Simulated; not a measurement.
# The CdS/CdSe superlattice along [001]: levels across the interface, part 2 of 4

Aim: core levels and layer-resolved states across the CdS/CdSe superlattice along [001]. Spin–orbit coupling is left out of the bands throughout.

DFT, LDA, plane-wave PAW, scalar-relativistic; PAW set soft_1.

So far: The starting structure; Relaxation.

## Step 3: Bands by layer

The main run: states along the in-plane path, weighed by the side they lie on, with the projected DOS and the planar potential.

The input, input.yaml:

```yaml
crystal:
  lattice:
    - [4.1789201833, 0.0, 0.0]
    - [0.0, 4.1789201833, 0.0]
    - [0.0, 0.0, 23.3370204307]
  atoms:
    - { symbol: Cd, position: [0.0, 0.0, 0.0002498545] }
    - { symbol: S, position: [0.5, 0.0, 0.0595146466] }
    - { symbol: Cd, position: [0.5, 0.5, 0.1186195931] }
    - { symbol: S, position: [0.0, 0.5, 0.1776443744] }
    - { symbol: Cd, position: [0.0, 0.0, 0.2367031318] }
    - { symbol: S, position: [0.5, 0.0, 0.2957618892] }
    - { symbol: Cd, position: [0.5, 0.5, 0.3547866704] }
    - { symbol: S, position: [0.0, 0.5, 0.413891617] }
    - { symbol: Cd, position: [0.0, 0.0, 0.473156409] }
    - { symbol: Se, position: [0.5, 0.0, 0.5389711269] }
    - { symbol: Cd, position: [0.5, 0.5, 0.6048381798] }
    - { symbol: Se, position: [0.0, 0.5, 0.6707889914] }
    - { symbol: Cd, position: [0.0, 0.0, 0.7367031318] }
    - { symbol: Se, position: [0.5, 0.0, 0.8026172722] }
    - { symbol: Cd, position: [0.5, 0.5, 0.8685680837] }
    - { symbol: Se, position: [0.0, 0.5, 0.9344351367] }
kpoints:
  mp_grid: { grid: [6, 6, 1] }
scf:
  occupations: { method: fermi_dirac, width: 0.02 }
  n_extra_bands: 21
hamiltonian:
  xc: lda
  pseudopotentials: { kind: paw, paw: { folder: soft_1 }, xc_functional: pbe }
output:
  forces: true
  stress: true
  write_potential: true
  volumetric_format: []
  dos:
    projected: true
    de: 0.05
    e_range: [-30, 12]
    nscf_kmesh: { grid: [10, 10, 2] }
    method: { smearing: { sigma: 0.1, scheme: gaussian } }
  eigenstates:
    kpoints:
      - [0.5, 0.5, 0.0]
      - [0.46428571, 0.46428571, 0.0]
      - [0.42857143, 0.42857143, 0.0]
      - [0.39285714, 0.39285714, 0.0]
      - [0.35714286, 0.35714286, 0.0]
      - [0.32142857, 0.32142857, 0.0]
      # [... 26 more points ...]
      - [0.5, 0.4, 0.0]
      - [0.5, 0.45, 0.0]
    e_range: [-8.0, 6.0]
    unfold:
      supercell_matrix: [[1, 0, 0], [0, 1, 0], [0, 0, 1]]
      layers: { axis: 3, edges: [0.11753, 0.2967, 0.61088, 0.7967] }
```

Command:

```console
$ dft run input.yaml --threads 4 --pin off --max-ram 11264MiB --backend cpu --events-out ev --progress --plain --runs-dir out
```

Numbers of over 12 decimals in the logs are rounded to 6 here.

The log of the run:

```text
[...]
Crystal: 16 atoms, lattice volume = 407.543 Å³
Basis set: ecut = 420 eV, 7853 PW (Γ)
Bands: 145, of which v1, the nominal top of the filled ones, is band 124 counted from 1 (123 counted from 0)
Symmetry: 8 space group operations
[...]
k-points: 10 of 36
[...]
SCF iter   1: F=—  HF=-89966.492173 eV  |F-HF|=—  |Δ(HF+E_count)|=         —  Δρ=3.99e-2  dr2=6.68e0  ethr=3.10e-3  ⟨swp⟩=6.1  Hψ=5139  notcnv=0  defer=22
[...]
SCF iter   9: F=-89963.936286 eV  HF=-89963.936286 eV  |F-HF|=1.42e-8  |Δ(HF+E_count)|=   2.79e-7  Δρ=3.56e-6  dr2=6.85e-8  ethr=4.03e-11  ⟨swp⟩=15.4  Hψ=13415  notcnv=0
SCF 1 converged in 9 iterations: F = -89963.936286 eV  dr2 = 6.85e-8
[...]
NSCF: frozen V_eff on 42 k-points
[...]
SCF converged after 9 iterations
Free energy (F): -89963.936286 eV
[...]
Internal energy: -89963.936286 eV  (E = F + TS)
E sigma→0 (E₀):  -89963.936286 eV
Entropy (-TS):   -0.000000 eV (-0.000 meV/atom)
Fermi energy:    7.743661 eV
[...]
--- Forces (eV/Å), atoms counted from 1 ---
  atom   1  Cd     0.00000000     0.00000000    -0.01064342
  atom   2  S     -0.00000000     0.00000000    -0.00972984
  atom   3  Cd     0.00000000     0.00000000     0.00290201
  atom   4  S     -0.00000000     0.00000000     0.00280507
  atom   5  Cd     0.00000000     0.00000000     0.00000000
  atom   6  S     -0.00000000     0.00000000    -0.00280507
  atom   7  Cd     0.00000000     0.00000000    -0.00290201
  atom   8  S     -0.00000000     0.00000000     0.00972984
  atom   9  Cd     0.00000000     0.00000000     0.01064342
  atom  10  Se    -0.00000000     0.00000000     0.00962356
  atom  11  Cd     0.00000000     0.00000000    -0.00334898
  atom  12  Se    -0.00000000     0.00000000    -0.00349971
  atom  13  Cd     0.00000000     0.00000000     0.00000000
  atom  14  Se    -0.00000000     0.00000000     0.00349971
  atom  15  Cd     0.00000000     0.00000000     0.00334898
  atom  16  Se    -0.00000000     0.00000000    -0.00962356
  max |Σ_I F_I| component: 1.23e-23 eV/Å
--- Stress (GPa, compression-positive) ---
       -0.169001       0.000000       0.000000
        0.000000      -0.169001       0.000000
        0.000000       0.000000      -0.004563
  P = ⅓ Tr σ = -0.1142 GPa (-1.142 kbar)
--- Band table (eV; the first three rows and the last of 10) ---
  k-point 0: bands = [... 120 lower, 7.0484, 7.3697, 7.4504, 7.4504, 8.0215, 9.3759, 9.3826, 10.3741, ... 17 higher]
  k-point 1: bands = [... 120 lower, 7.0333, 7.0775, 7.1047, 7.3840, 9.1585, 9.5805, 9.5907, 10.6882, ... 17 higher]
  k-point 2: bands = [... 120 lower, 6.6663, 6.7130, 6.9511, 7.1641, 9.9113, 9.9251, 10.2000, 10.2095, ... 17 higher]
  k-point 9: bands = [... 120 lower, 5.3754, 5.3792, 5.4032, 5.4032, 10.4226, 10.4226, 11.1987, 11.1987, ... 17 higher]
```

The job ended after 5.3 min (4 threads of AMD EPYC (Zen 3), shared host; peak memory 2.5 GiB).

Numbers from this step:

```
gap on the k-mesh                              : 0.5711 eV
zero of energy                                 : valence-band maximum
share of occupied states in no projected shell : 0.0113 of the occupied states in the window
```

A(k,E), total over k along the path and E. Zero: valence-band maximum.

Ten even steps from '0' (0.1 eV⁻¹) to '9' (18.9 eV⁻¹), each cell a mean:
```
22223223333221111123321101134531122
33433323352210001221000000002124433
33334541013222222100010001112432223
33231112112333334432112211334344323
11100000220001210011221122110000111
00000000001110001122111111000000000
00000000000101110100000000000000000
00000000000000000000000000000000000
00000000000000100000000000000000000
00000000001233222211000000000000000
00000001344232333334344454200000000
00001343222334543334455555565410000
24666433234444334422222212355467542
98543333444223322232100111123454589
01122223201110001102210000000001110
00001211110011111011020111110000000
44554332222111111222322333334556544
21100000000000000000012222111100112
00000000000000000000000000000000000
00000000000000000000000000000000000
00000000000000000000000000000000000
66777654433333333333455777777777666
```
Columns: k along the path (Å⁻¹) from 0 to 2.57; rows upwards: E (eV) from -7.41 to 5.50.

A(k,E), CdS middle over k along the path and E. Zero: valence-band maximum.

Values in eV⁻¹, 12 rows by 16 columns, each cell a mean:
```
1.32 1.44 1.27 1.36 1.05 0.55 0.36 0.45 0.81 0.58 0.36 0.32 0.88 1.25 1.40 1.30
1.18 1.11 1.17 0.70 1.07 1.11 0.86 0.91 0.58 0.44 0.34 0.34 0.88 1.39 0.99 1.16
0.24 0.19 0.13 0.34 0.45 0.53 0.88 0.75 0.66 0.75 0.87 0.88 0.38 0.05 0.17 0.24
0.01 0.01 0.01 0.02 0.10 0.43 0.39 0.39 0.40 0.09 0.04 0.05 0.02 0.01 0.01 0.01
0.01 0.01 0.01 0.02 0.03 0.08 0.21 0.14 0.03 0.02 0.02 0.02 0.02 0.01 0.01 0.01
0.02 0.02 0.04 0.32 0.79 0.95 0.97 0.91 0.87 0.66 0.36 0.33 0.10 0.03 0.02 0.02
0.23 0.85 1.43 1.24 1.12 1.30 1.40 1.34 1.24 1.53 2.11 2.06 2.03 1.22 0.73 0.22
2.51 1.80 1.22 1.37 1.26 1.26 1.30 1.27 1.19 0.68 0.28 0.32 0.62 1.36 1.86 2.50
0.11 0.31 0.70 0.69 0.76 0.47 0.39 0.47 0.66 0.59 0.52 0.39 0.35 0.33 0.16 0.11
1.28 1.11 0.75 0.48 0.17 0.12 0.12 0.12 0.25 0.76 0.95 1.14 1.10 1.19 1.31 1.27
0.05 0.05 0.05 0.04 0.03 0.03 0.03 0.03 0.03 0.04 0.05 0.05 0.05 0.05 0.05 0.05
1.42 1.57 1.30 1.04 0.84 0.80 0.77 0.77 0.83 1.03 1.20 1.44 1.53 1.49 1.54 1.41
```
Columns: k along the path (Å⁻¹) from 0 to 2.57; rows upwards: E (eV) from -7.41 to 5.50.

A(k,E), CdSe middle over k along the path and E. Zero: valence-band maximum.

Values in eV⁻¹, 12 rows by 16 columns, each cell a mean:
```
0.78 0.88 0.77 0.99 1.36 0.73 0.41 0.64 1.02 0.58 0.14 0.10 0.69 1.07 0.99 0.77
1.45 1.37 1.40 0.78 0.60 1.08 0.86 0.85 0.53 0.44 0.33 0.33 0.68 1.38 1.21 1.39
0.43 0.32 0.14 0.30 0.46 0.32 0.73 0.54 0.41 0.64 0.78 0.76 0.48 0.11 0.34 0.43
0.02 0.02 0.01 0.02 0.07 0.42 0.37 0.38 0.39 0.09 0.05 0.06 0.02 0.01 0.02 0.02
0.01 0.01 0.01 0.02 0.03 0.10 0.27 0.18 0.05 0.04 0.03 0.03 0.02 0.01 0.01 0.01
0.02 0.03 0.06 0.59 1.07 1.20 1.23 1.18 1.15 1.14 1.45 1.50 0.36 0.04 0.03 0.02
0.65 1.33 1.59 1.11 1.14 1.50 1.69 1.54 1.13 0.94 0.84 0.74 1.73 1.65 1.25 0.62
1.91 1.20 1.00 1.10 0.79 0.45 0.36 0.46 0.77 0.62 0.26 0.30 0.39 0.80 1.16 1.89
0.75 0.90 0.93 0.69 0.57 0.34 0.29 0.34 0.52 0.67 0.66 0.54 0.56 0.86 0.96 0.73
0.50 0.36 0.27 0.25 0.22 0.26 0.28 0.28 0.29 0.49 0.74 0.85 0.81 0.53 0.32 0.50
0.04 0.04 0.04 0.03 0.03 0.03 0.02 0.02 0.03 0.03 0.04 0.04 0.04 0.04 0.04 0.04
1.39 1.41 1.23 0.95 0.72 0.61 0.61 0.59 0.68 0.92 1.25 1.37 1.48 1.40 1.48 1.37
```
Columns: k along the path (Å⁻¹) from 0 to 2.57; rows upwards: E (eV) from -7.41 to 5.50.

Peaks of A(k,E) at the labelled points: for each region the eleven nearest the zero at most, each over 6 % of that point's highest, less those above the energy where the solved bands run out; weight and spread sum the levels within three half widths or 0.3 eV, so near peaks share levels. Peaks of the spectral function, the first 40 of 95 rows:

```
point    weight on  E (eV)  A (1/eV)  weight near the peak  rms spread of levels (eV)
    M        total   -4.55     18.86                     5                      0.091
    M        total   -4.37     15.38                     8                      0.162
    M        total   -4.19     18.93                     5                      0.093
    M        total   -2.67     14.71                     6                      0.104
    M        total   -2.41     21.53                    12                      0.148
    M        total   -2.27     38.84                    14                      0.149
    M        total   -2.07     26.47                    10                      0.101
    M        total    2.97     12.93                     2                          0
    M        total    3.77      33.4                     6                       0.02
    M        total    4.39      14.5                     4                      0.058
    M        total    4.49     14.24                     4                      0.058
    M   CdS middle   -6.99     4.894                 1.498                      0.081
    M   CdS middle   -4.55     8.859                 1.518                      0.032
    M   CdS middle   -2.67     5.481                 1.947                      0.106
    M   CdS middle   -2.49     5.664                 2.677                      0.149
    M   CdS middle   -2.43     5.282                 2.677                      0.149
    M   CdS middle   -2.27      5.03                 2.238                      0.145
    M   CdS middle   -2.07     2.564                 1.085                      0.098
    M   CdS middle    2.97     1.654                 0.254                          0
    M   CdS middle    3.79     5.739                 0.954                      0.014
    M   CdS middle    4.51     4.521                 0.867                      0.042
    M   CdS middle    5.15     3.723                 0.913                      0.043
    M  CdSe middle   -7.09     6.862                 1.457                      0.054
    M  CdSe middle   -4.19     8.353                 1.396                       0.02
    M  CdSe middle   -2.25     9.476                 2.793                       0.12
    M  CdSe middle   -2.07     7.032                  2.61                      0.099
    M  CdSe middle    2.97     3.027                 0.469                          0
    M  CdSe middle    3.79     7.553                 1.283                      0.015
    M  CdSe middle    4.39     1.717                 0.524                      0.059
    M  CdSe middle    4.49      2.13                 0.524                      0.059
    M  CdSe middle    5.09     2.792                 0.592                       0.04
    Γ        total   -2.65      13.1                     2                      0.004
    Γ        total   -2.35     13.53                     4                      0.149
    Γ        total   -1.99     13.76                     4                      0.126
    Γ        total   -1.75     13.39                     4                      0.126
    Γ        total   -1.29     24.31                     6                      0.065
    Γ        total   -1.17     16.46                     6                      0.065
    Γ        total   -0.55     14.08                     4                      0.077
    Γ        total   -0.41     14.46                     4                      0.077
    Γ        total   -0.01     14.97                     3                      0.038
```

The DOS has structure finer than the step of the table below, so its rows give means over 1 eV, whole bins alone (the curve runs from -14.6 to 6.12 eV). Peaks (eV: height): total -12.4: 41.9, -7.9: 131, -7.6: 136, -4.3: 19.0; Cd 4d -7.9: 123, -7.6: 134; S 3p -4.4: 6.38, -2.1: 8.05, -1.7: 7.94, -1.3: 7.32; Se 4p -7.9: 3.90, -4.3: 6.80, -1.6: 7.47, -1.2: 7.53; Se 4s -12.4: 21.7.

* holds the states left over by the projection beside any projected weight of its own. The DOS by E, zero at the valence-band maximum; means over each step; 7 of 8 lines; values in states/eV/cell:

```
E (eV)  total    Cd 4d     S 3p    Se 4p    Se 4s     S 3s    Cd 5s
   -14      0        0        0        0        0        0        0
   -13   3.77    0.160  0.00233  0.00457     2.05    0.899    0.636
   -12   12.2     1.06  0.00654  0.00643     4.75     5.63    0.729
   -11      0        0        0        0        0        0        0
   -10      0        0        0        0        0        0        0
    -9      0        0        0        0        0        0        0
    -8   63.4     60.6     1.37     1.09   0.0415   0.0412    0.224
    -7   16.6     15.4    0.114   0.0959    0.357    0.441    0.209
    -6      0        0        0        0        0        0        0
    -5   1.98   0.0451     1.02    0.311   0.0109   0.0245    0.545
    -4   10.3    0.489     2.98     3.36    0.158    0.198     2.97
    -3   6.14    0.400     2.90     1.79    0.118    0.124    0.576
    -2   15.0    0.804     6.82     6.15   0.0696   0.0752    0.358
    -1   12.8    0.795     4.95     6.38   0.0278   0.0262    0.126
     0   1.82    0.129    0.437     1.20  0.00191  0.00244  0.00912
     1  0.137  0.00154   0.0146   0.0197   0.0121   0.0151   0.0710
     2   1.14  0.00609    0.131    0.160   0.0676   0.0871    0.586
     3   6.13   0.0174    0.595    0.662    0.173    0.225     2.54
     4   9.88   0.0292    0.943     1.03   0.0971    0.127     3.30
     5   9.75   0.0235    0.699    0.642   0.0145   0.0214     1.60
```

This run's widths, added to any smearing of the DOS itself: Gaussian 0.1 eV, Lorentzian 0.05 eV plus 0.03 an eV of depth. Intensity against binding energy, zero at the valence-band maximum; values in % of the maximum within 13 eV:

```
binding energy (eV)  21.2 eV  100 eV  1253.6 eV  1486.7 eV  5950 eV
                 -1    0.234   0.163     0.0879     0.0892    0.120
                  0     2.68    1.01      0.486      0.507    0.840
                  1     25.0    12.8       3.96       4.10     6.78
                  2     25.7    16.1       4.08       4.20     6.95
                  3     6.70    5.52       1.47       1.51     2.69
                  4     12.6    7.76       2.86       3.01     6.85
                  5     2.00    1.82      0.866      0.878     1.28
                  6     1.81    1.82       1.67       1.68     1.79
                  7     19.6    21.0       20.3       20.3     21.5
                  8     73.1    72.6       70.8       70.8     70.8
                  9     2.81    2.92       2.79       2.79     2.92
                 10    0.859    1.08      0.919      0.928     1.17
                 11    0.418    1.10      0.673      0.699     1.38
                 12        -    9.30       3.78       4.09     12.2
                 13        -    3.68       1.63       1.79     6.05
                 14        -   0.596      0.308      0.328    0.867
```

Maxima picked by a test of local sharpness, so broad peaks and shoulders can be missing; peaks within 0.45 eV of a curve's cut are left out. Valence peaks, by row:

```
photon energy (eV)  binding energy (eV)  height (% of the maximum within 13 eV)  main shell  its share (%)
              21.2                7.701                                     100       Cd 4d          95.24
              21.2                4.251                                    18.3       Se 4p          65.28
              21.2                1.651                                   28.79       Se 4p          61.49
              21.2                1.201                                   27.57       Se 4p          63.17
               100                12.35                                   21.41        S 3s          56.47
               100                7.701                                     100       Cd 4d          96.93
               100                4.351                                   12.22        S 3p          67.19
               100                2.051                                   16.39        S 3p          77.51
               100                1.651                                   17.28        S 3p          75.99
               100                1.251                                   16.09        S 3p          75.57
              1254                12.35                                    8.91       Se 4s          39.03
              1254                7.701                                     100       Cd 4d          99.27
              1487                12.35                                   9.743       Se 4s          41.11
              1487                7.701                                     100       Cd 4d          99.22
              1487                4.251                                   4.026       Se 4p          39.27
              5950                12.35                                    31.9       Se 4s          59.92
              5950                7.701                                     100       Cd 4d          98.08
              5950                4.251                                   9.613       Cd 5s          43.86
              5950                1.651                                    7.58       Se 4p          65.43
              5950                1.151                                   7.321       Se 4p          68.24
```

From the valence-band maximum. Table of planar mean, electrostatic potential by z:

z (Å), planar mean, electrostatic potential (eV) and a bar from the least value:
```
      0.0      -2.13 ##
      0.5      -1.41 #########
      1.0      -2.05 ###
      1.5      -2.33 
      2.0      -1.61 #######
      2.5      -1.81 #####
      3.0      -1.87 #####
      3.5      -1.53 ########
      4.0      -2.31 
      4.5      -2.11 ##
      5.0      -1.38 ##########
      5.5      -2.12 ##
      6.0      -1.42 #########
      6.5      -2.03 ###
      7.0      -2.34 
      7.5      -1.65 #######
      8.0      -1.79 #####
      8.5      -1.90 ####
      9.0      -1.52 ########
      9.5      -2.31 
     10.0      -2.11 ##
     10.5      -1.34 ##########
     11.0      -2.10 ##
     11.5      -1.20 ###########
     12.0      -0.48 ###################
     12.5       0.67 ##############################
     13.0      -0.09 ######################
     13.5      -0.92 ##############
     14.0      -2.04 ###
     14.5      -1.40 #########
     15.0      -0.63 #################
     15.5       0.56 #############################
     16.0       0.10 ########################
     16.5      -0.84 ###############
     17.0      -1.88 #####
     17.5      -1.62 #######
     18.0      -0.73 ################
     18.5       0.40 ###########################
     19.0       0.30 ##########################
     19.5      -0.76 ################
     20.0      -1.71 ######
     20.5      -1.80 #####
     21.0      -0.81 ###############
     21.5       0.21 #########################
     22.0       0.49 ############################
     22.5      -0.69 ################
     23.0      -1.51 ########
```

(Continued in part 3 of 4.)

[Logs are printed without paths, hosts, clocks, repeated set-up lines and the standing remarks that a program may print on its own settings, such as how far it seeks lower states.]

[Hosts, paths, dates, database ids (printed as entryN), source tags and the programs' standing remarks are cut or masked in the printed files.]

[Maps of the electrostatic potential energy from the program leave out the sawtooth potential of an applied field or a dipole correction, so their vacuum need not be flat; work functions include it.]
